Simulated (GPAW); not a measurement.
## MgI2: accuracy against cost in an optics calculation

Which mesh, basis and number of bands does the spectrum of MgI2 need?

Calculated with GPAW 26.7.0; DFT, PBE, plane-wave PAW (GPAW data sets), scalar-relativistic, RPA, optical limit.

The database entry behind the starting cell has ideal inner coordinates that were not refined, so it need not match the best structure at ambient conditions.

## (1) The structure

It takes space group P-3m1 (No. 164, trigonal). Conventional cell: a = 4.140 Å, b = 4.140 Å, c = 6.880 Å, α = 90.00°, β = 90.00°, γ = 120.00°. I has 3 Mg at 2.94 Å nearest. Nearest to Mg lie 6 I at 2.94 Å. Farther neighbours and most contacts between anions are not listed.

Structure file:

```cif
data_structure
_symmetry_space_group_name_H-M 'P-3m1'
_symmetry_Int_Tables_number 164
_cell_length_a 4.1400
_cell_length_b 4.1400
_cell_length_c 6.8800
_cell_angle_alpha 90.000
_cell_angle_beta 90.000
_cell_angle_gamma 120.000
_cell_volume 102.12
loop_
_atom_site_label
_atom_site_type_symbol
_atom_site_symmetry_multiplicity
_atom_site_Wyckoff_symbol
_atom_site_fract_x
_atom_site_fract_y
_atom_site_fract_z
_atom_site_occupancy
I1 I 2 d 0.66667 0.33333 0.75000 1
Mg1 Mg 1 a 0.00000 0.00000 0.00000 1
```

## (2) Ground state

First the ground state: is it a metal or has it a gap?

gs.py reads:

```python
from ase import Atoms
from ase.dft.bandgap import bandgap
from gpaw import GPAW, PW, FermiDirac

atoms = Atoms(['I', 'I', 'Mg'],
              cell=[[4.140000000019, 0.000000000000, 0.000000000000],
                    [-2.070000000009, 3.585345171684, 0.000000000000],
                    [0.000000000000, 0.000000000000, 6.880000000000]],
              scaled_positions=[[0.666666666667, 0.333333333333, 0.750000000000],
                                [0.333333333333, 0.666666666667, 0.250000000000],
                                [0.000000000000, 0.000000000000, 0.000000000000]],
              pbc=[True, True, True])
atoms.calc = GPAW(mode=PW(500), xc='PBE', kpts={'size': (6, 6, 4), 'gamma': True},
                  occupations=FermiDirac(0.05), maxiter=150, txt='gs.txt')
print('energy (eV)', atoms.get_potential_energy())
print('Fermi level (eV)', atoms.calc.get_fermi_level())
print('valence electrons', atoms.calc.get_number_of_electrons())
print('gap (eV)', bandgap(atoms.calc, output=None)[0])
print('direct gap (eV)', bandgap(atoms.calc, direct=True, output=None)[0])
atoms.calc.write('gs.gpw')
```

Launch:

```console
> OMP_NUM_THREADS=1 python gs.py
```

Numbers of over 12 decimals in the logs are rounded to 6 here.

Log:

```text
__  _  _
 | _ |_)|_||  |
 |__||  | ||/\| - 26.7.0

Versions:
  Python: 3.12.14
  ASE:    3.29.0
  Numpy:  2.5.5
  Scipy:  1.18.1
  Libxc:  7.0.0

Input parameters:
  mode=PW(ecut=500.0),
  kpts=MonkhorstPack(size=(6, 6, 4), gamma=True),
  maxiter=150,
  occupations=Occupations(name='fermi-dirac', width=0.05, fixmagmom=False),
  xc=XC(name='PBE')

Diagonalizing LCAO Hamiltonian
Converting LCAO to pw mode

             I
[...]
|         14 |         9.331 |     0.000 |
|         15 |         9.331 |     0.000 |

Gap: 3.508 eV
Transition (v -> c):
  (s=0, k=0, n=11, [0.00, 0.00, 0.00]) -> (s=0, k=23, n=12, [0.50, 0.50, 0.50])
Direct/indirect transitions are different
Direct gap: 3.656 eV
Transition at: (s=0, k=0, n=11, [0.00, 0.00, 0.00])

--- standard output ---
energy (eV) -7.764072
Fermi level (eV) 4.384531
valence electrons 24.0
gap (eV) 3.508350
direct gap (eV) 3.655885
[key lines of the parts left out:]
Converged in 9 steps
Free energy:      -7.764072
dipole moment: (-2.973839, -5.150840, -9.884064)  # |e|*Ang
```

It took 15 s on 1 thread of Intel Xeon Platinum 8559C (Emerald Rapids), shared host; peak memory 0.18 GiB.

There is a gap, 3.51 eV on this mesh (points off the mesh can give less), so no carriers' term is needed.

## (3) Bands for the response

At the fixed density, many empty bands are solved on the mesh of the response, since the spectrum sums over them.

nscf.py reads:

```python
from ase.dft.bandgap import bandgap
from gpaw import GPAW, FermiDirac

calc = GPAW('gs.gpw').fixed_density(kpts={'size': (10, 10, 5), 'gamma': True}, nbands=96, convergence={'bands': 90},
                                    occupations=FermiDirac(0.001), txt='nscf.txt')
print('gap (eV)', bandgap(calc, output=None)[0])
print('direct gap (eV)', bandgap(calc, direct=True, output=None)[0])
print('top band over the Fermi level (eV)', min(calc.get_eigenvalues(kpt=k)[89] for k in range(len(calc.get_ibz_k_points()))) - calc.get_fermi_level())
calc.write('full.gpw', mode='all')
```

Launch:

```console
> OMP_NUM_THREADS=1 python nscf.py
```

Log:

```text
Diagonalizing LCAO Hamiltonian
Converting LCAO to pw mode
convergence criteria:
- Maximum integral of absolute [eigenst]ate change: 4e-08 eV^2 / valence electron
maximum number of iterations: 150

SCF iterations
|iter     |      energy | eigst |  dens |
|iter:   1||             | +4.09 |       |
|iter:   2||             | +2.91 |       |
|iter:   3||             | +1.95 |       |
[...]
|iter:  20||             | -7.03 |       |
|iter:  21||             | -7.25 |       |
|iter:  22||             | -7.46c|       |
SCF steps: 22
  __  _  _
 | _ |_)|_||  |
 |__||  | ||/\| - 26.7.0

Versions:
  Python: 3.12.14
  ASE:    3.29.0
  Numpy:  2.5.5
  Scipy:  1.18.1
  Libxc:  7.0.0

Input parameters:
  mode=PW(ecut=500.0),
  convergence={'bands': 90},
  gpts=array([24, 24, 36]),
  kpts=MonkhorstPack(size=(10, 10, 5), gamma=True),
  maxiter=150,
  nbands=96,
  occupations=Occupations(name='fermi-dirac', width=0.001, fixmagmom=False),
  parallel={},
  xc=XC(name='PBE')

--- standard output ---
gap (eV) 3.490251
direct gap (eV) 3.655885
top band over the Fermi level (eV) 40.830949
```

It took 6.6 min on 1 thread; peak memory 0.43 GiB.

## (4) Dielectric function, RPA

Local fields let the induced charge screen the field inside the cell, which as a rule lowers ε, most along directions where the density is uneven.

df.py reads:

```python
from gpaw.response.df import DielectricFunction

df = DielectricFunction('full.gpw', frequencies={'type': 'nonlinear', 'domega0': 0.03, 'omega2': 8},
                        ecut=60,
                        eta=0.15,
                        nbands=90,
                        txt='df.txt')
for direction in ['x']:
    df.get_dielectric_function(xc='RPA', direction=direction, filename=f'df_{direction}.csv')
```

Launch:

```console
> OMP_NUM_THREADS=1 python df.py
```

Log:

```text
Using integrator: PointIntegrator
NonLinearFrequencyDescriptor(from 0.000 to 122.319 eV, 557 points)
Nonperiodic BCs:  [False False False]
Using integrator: PointIntegrator
NonLinearFrequencyDescriptor(from 0.000 to 122.319 eV, 557 points)
Nonperiodic BCs:  [False False False]

Calculating chi0 body with:
    Ground state adapter containing:
    Number of spins: 1
    Number of kpoints: 500
    Number of irreducible kpoints: 58
    Number of completely occupied states: 12
    Number of partially occupied states: 12

    Linear response parametrization:
    q_c: [0.0, 0.0, 0.0]
[...]
Calculating chi0 optical extensions with:
    Ground state adapter containing:
    Number of spins: 1
    Number of kpoints: 500
    Number of irreducible kpoints: 58
    Number of completely occupied states: 12
    Number of partially occupied states: 12

    Linear response parametrization:
    Number of frequency points: 557
    Planewave cutoff: 60.0
    Number of bands: 90
    Number of planewaves: 111
    Broadening (eta): 0.15
Integrating chi0 head and wings.

Symmetries of q_c:
    Direct symmetries (Uq -> q): 12
    Indirect symmetries (TUq -> q): 0
In total 12 allowed symmetries.

58 groups of equivalent kpoints. 88.4% reduction.

Integral kind: spectral function wings
```

Elapsed: 51 s, on 1 thread; peak memory 0.56 GiB.

Values under the direct gap are tails of Lorentzian lines. Table of Im ε, E ∥ x by photon energy; read off at these points:

| photon energy (eV) | Im ε, E ∥ x |
| --- | --- |
| 0.00 | 0 |
| 0.50 | 0.0114 |
| 1.00 | 0.0238 |
| 1.50 | 0.0389 |
| 2.00 | 0.0591 |
| 2.50 | 0.0895 |
| 3.00 | 0.145 |
| 3.50 | 0.337 |
| 4.00 | 1.02 |
| 4.50 | 2.45 |
| 5.00 | 4.72 |
| 5.50 | 5.69 |
| 6.00 | 5.78 |
| 6.33 | 6.56 |
| 6.50 | 6.09 |
| 7.00 | 5.51 |
| 7.50 | 5.28 |
| 8.00 | 5.19 |
| 8.50 | 4.26 |
| 9.00 | 3.03 |
| 9.50 | 2.39 |
| 10.00 | 2.17 |
| 10.50 | 1.88 |
| 11.00 | 1.77 |
| 11.50 | 1.44 |
| 12.00 | 1.32 |
| 12.50 | 1.17 |
| 13.00 | 0.839 |
| 13.50 | 0.776 |
| 14.00 | 0.708 |
| 14.50 | 0.570 |

The Im ε, E ∥ x has its highest peak at 6.33 eV. 

## (5) K-mesh of the sum at mesh points

A plain sum over mesh points converges slowly, because sharp features of the joint density of states are sampled at few places.

Edit df.py of step 4 so:

```diff
@@ -5,3 +5,3 @@
                         eta=0.15,
-                        nbands=90,
+                        nbands=60,
                         txt='df.txt')
```

Each run of this series follows a band step on its own mesh, and only the first axis is run.

| k-mesh of the sum at mesh points | electronic dielectric constant ε∞ along x | against the last (%) | curve against the last (%) | time | memory (GiB) |
| --- | --- | --- | --- | --- | --- |
| 4×4×2 | 4.55 | +9.76 | 29.2 | 43 s | 0.54 |
| 5×5×3 | 4.292 | +3.53 | 15.2 | 61 s | 0.54 |
| 7×7×4 | 4.16 | +0.35 | 7.8 | 2.1 min | 0.54 |
| 10×10×5 | 4.145 | +0.00 | 0.0 | 7.4 min | 0.56 |

The curve's departure is the area between Im ε of a run and of the last, over the area under the last, as far as both reach. Times are for 1 thread of Intel Xeon Platinum 8559C (Emerald Rapids), shared host, the bands' step included.

The Im ε has structure finer than the step of the table below, so its rows give means over 0.5 eV, whole bins alone (the curve runs from 0 to 15.0 eV). Peaks (eV: height): 4×4×2 3.68: 2.92, 5.66: 9.85, 6.18: 6.95, 6.82: 6.62, 8.27: 4.26, 9.68: 3.40; 7×7×4 6.07: 6.34, 7.73: 6.04; 10×10×5 6.33: 6.57.

The runs together. Table of Im ε by photon energy; means over each step:

| photon energy (eV) | 4×4×2 | 7×7×4 | 10×10×5 |
| --- | --- | --- | --- |
| 0.5 | 0.0151 | 0.0116 | 0.0114 |
| 1.0 | 0.0321 | 0.0245 | 0.0239 |
| 1.5 | 0.0537 | 0.0401 | 0.0391 |
| 2.0 | 0.0851 | 0.0614 | 0.0595 |
| 2.5 | 0.141 | 0.0946 | 0.0905 |
| 3.0 | 0.300 | 0.163 | 0.149 |
| 3.5 | 1.66 | 0.488 | 0.358 |
| 4.0 | 1.23 | 0.990 | 1.00 |
| 4.5 | 2.75 | 2.62 | 2.48 |
| 5.0 | 7.37 | 4.89 | 4.72 |
| 5.5 | 8.89 | 5.71 | 5.75 |
| 6.0 | 6.53 | 6.01 | 5.92 |
| 6.5 | 5.12 | 5.18 | 6.10 |
| 7.0 | 5.27 | 5.65 | 5.65 |
| 7.5 | 3.96 | 5.83 | 5.42 |
| 8.0 | 3.30 | 5.71 | 5.14 |
| 8.5 | 3.99 | 3.80 | 4.16 |
| 9.0 | 2.70 | 3.04 | 2.98 |
| 9.5 | 3.01 | 2.19 | 2.43 |
| 10.0 | 2.27 | 2.15 | 2.15 |
| 10.5 | 2.23 | 1.82 | 1.85 |
| 11.0 | 1.90 | 1.69 | 1.77 |
| 11.5 | 2.04 | 1.68 | 1.47 |
| 12.0 | 1.85 | 1.33 | 1.32 |
| 12.5 | 1.20 | 1.10 | 1.16 |
| 13.0 | 0.619 | 1.00 | 0.873 |
| 13.5 | 0.500 | 0.784 | 0.765 |
| 14.0 | 0.496 | 0.621 | 0.699 |
| 14.5 | 0.552 | 0.533 | 0.588 |

From 7×7×4 on, the result stays within 1 % of the last run, at 28 % of its time. The curve still moves by 8 % between the last two runs.

## (6) Number of bands

Each empty band adds transitions at higher energy and a little to the static response.

Edit df.py of step 5 so:

```diff
@@ -5,3 +5,3 @@
                         eta=0.15,
-                        nbands=60,
+                        nbands=18,
                         txt='df.txt')
```

The other runs of the series differ from it in this setting alone.

| number of bands | electronic dielectric constant ε∞ along x | against the last (%) | time | memory (GiB) |
| --- | --- | --- | --- | --- |
| 18 bands | 3.958 | -4.52 | 6.8 min | 0.51 |
| 24 bands | 4.104 | -1.00 | 6.8 min | 0.52 |
| 35 bands | 4.123 | -0.53 | 6.9 min | 0.52 |
| 59 bands | 4.139 | -0.15 | 7.2 min | 0.56 |
| 90 bands | 4.145 | +0.00 | 7.4 min | 0.56 |

Times are for 1 thread of Intel Xeon Platinum 8559C (Emerald Rapids), shared host, the bands' step included.

The runs together. Im ε against photon energy; read off at these points:

```csv
photon energy (eV),18 bands,35 bands,90 bands
0.00,0,0,0
0.09,0.00201,0.00200,0.00202
0.18,0.00405,0.00404,0.00407
0.27,0.00613,0.00610,0.00615
0.37,0.00824,0.00820,0.00827
0.46,0.0104,0.0103,0.0104
0.56,0.0126,0.0126,0.0127
0.65,0.0149,0.0148,0.0150
0.75,0.0173,0.0172,0.0173
0.85,0.0197,0.0196,0.0198
0.94,0.0222,0.0221,0.0223
1.04,0.0249,0.0248,0.0250
1.14,0.0277,0.0276,0.0278
1.25,0.0307,0.0305,0.0308
1.35,0.0338,0.0336,0.0339
1.45,0.0371,0.0369,0.0373
1.56,0.0407,0.0405,0.0409
1.66,0.0445,0.0443,0.0447
1.77,0.0486,0.0484,0.0489
1.91,0.0547,0.0545,0.0550
2.02,0.0598,0.0596,0.0601
2.13,0.0654,0.0652,0.0658
2.24,0.0716,0.0714,0.0721
2.36,0.0787,0.0784,0.0792
2.47,0.0866,0.0864,0.0872
2.59,0.0958,0.0956,0.0965
2.70,0.106,0.106,0.107
2.82,0.119,0.119,0.120
2.94,0.135,0.134,0.136
3.06,0.154,0.154,0.155
3.18,0.180,0.180,0.181
3.30,0.216,0.216,0.218
3.43,0.276,0.276,0.279
3.55,0.388,0.389,0.392
3.68,0.509,0.511,0.514
3.81,0.565,0.568,0.572
3.94,0.797,0.802,0.807
4.07,1.24,1.25,1.26
```

From 35 bands on, the result stays within 1 % of the last run, at 93 % of its time.

## (7) Local-field cutoff

This series holds local fields. The dielectric matrix grows with this cutoff, and its cost grows faster.

df.py reads:

```python
from gpaw.response.df import DielectricFunction

df = DielectricFunction('full.gpw', frequencies={'type': 'nonlinear', 'domega0': 0.03, 'omega2': 8},
                        ecut=10,
                        eta=0.15,
                        nbands=90,
                        txt='df.txt')
for direction in ['x']:
    df.get_dielectric_function(xc='RPA', direction=direction, filename=f'df_{direction}.csv')
```

The other runs of the series differ from it in this setting alone.

```
local-field cutoff  electronic dielectric constant ε∞ along x  against the last (%)  main peak (eV)  curve against the last (%)     time  memory (GiB)
             10 eV                                      4.963                +20.01            6.33                        27.9  7.4 min          0.26
             20 eV                                      4.207                 +1.74            6.32                         3.9  7.4 min          0.27
             40 eV                                      4.188                 +1.27            6.33                         2.5  7.4 min           0.3
             60 eV                                      4.145                 +0.23            6.35                         0.4  7.4 min          0.56
            100 eV                                      4.136                 +0.00            6.35                         0.0  7.7 min           1.8
            150 eV                                      4.136                 +0.00            6.35                         0.0  8.4 min           4.3
```

Times are for 1 thread of Intel Xeon Platinum 8559C (Emerald Rapids), shared host, the bands' step included.

The runs together. Im ε against photon energy; read off at these points:

```csv
photon energy (eV),10 eV,60 eV,150 eV
0.00,0,0,0
0.50,0.0152,0.0114,0.0113
1.00,0.0320,0.0238,0.0237
1.50,0.0523,0.0389,0.0387
2.00,0.0794,0.0591,0.0587
2.50,0.120,0.0895,0.0889
3.00,0.194,0.145,0.144
3.50,0.429,0.337,0.335
4.00,1.29,1.02,1.01
4.50,3.37,2.45,2.42
5.00,6.88,4.72,4.66
5.50,7.69,5.69,5.65
6.00,7.73,5.78,5.75
6.33,9.04,6.56,6.55
6.50,8.37,6.09,6.09
7.00,8.50,5.51,5.52
7.50,7.64,5.28,5.28
8.00,6.27,5.19,5.20
8.50,4.24,4.26,4.27
9.00,3.15,3.03,3.03
9.50,2.57,2.39,2.39
10.00,2.24,2.17,2.17
10.50,1.94,1.88,1.88
11.00,1.64,1.77,1.77
11.50,1.26,1.44,1.44
12.00,1.14,1.32,1.32
12.50,0.977,1.17,1.17
13.00,0.697,0.839,0.839
13.50,0.692,0.776,0.776
14.00,0.682,0.708,0.707
14.50,0.548,0.570,0.569
```

From 60 eV on, the result stays within 1 % of the last run, at 89 % of its time. The whole curve is within 5 % from 20 eV on.

## (8) Summary of results

```json
{"k-mesh of the sum at mesh points": "7×7×4 (4.160, 2.1 min)", "number of bands": "35 bands (4.123, 6.9 min)", "local-field cutoff": "60 eV (4.145, 7.4 min)"}
```

**Reading.** Settings that hold the static response within 1 %: local-field cutoff: 60 eV; k-mesh of the sum at mesh points: 7×7×4; number of bands: 35 bands. The static response is most sensitive to the local-field cutoff, where the cheapest run is off by 20.0 %. For the whole curve within 5 %: local-field cutoff: 20 eV. Converging each setting alone doesn't prove that they hold together. Convergence concerns the numerics only. Excitons and phonon-assisted transitions are missing; PBE gaps are as a rule too small, which pulls the onset down and ε∞ up. Spin-orbit coupling is left out although heavy atoms are present. The sum runs over mesh points, so small or evenly spaced maxima can still be ripples of the mesh. The mesh misses the corner K of the hexagonal zone, so gaps read from it can be too wide where band edges lie there.

[Machine, clock and banner lines and Python warnings are left out of the logs.]

[Logs are printed without paths, hosts, clocks, repeated set-up lines and the standing remarks that a program may print on its own settings, such as how far it seeks lower states.]

[Hosts, paths, dates, database ids (printed as entryN), source tags and the programs' standing remarks are cut or masked in the printed files.]
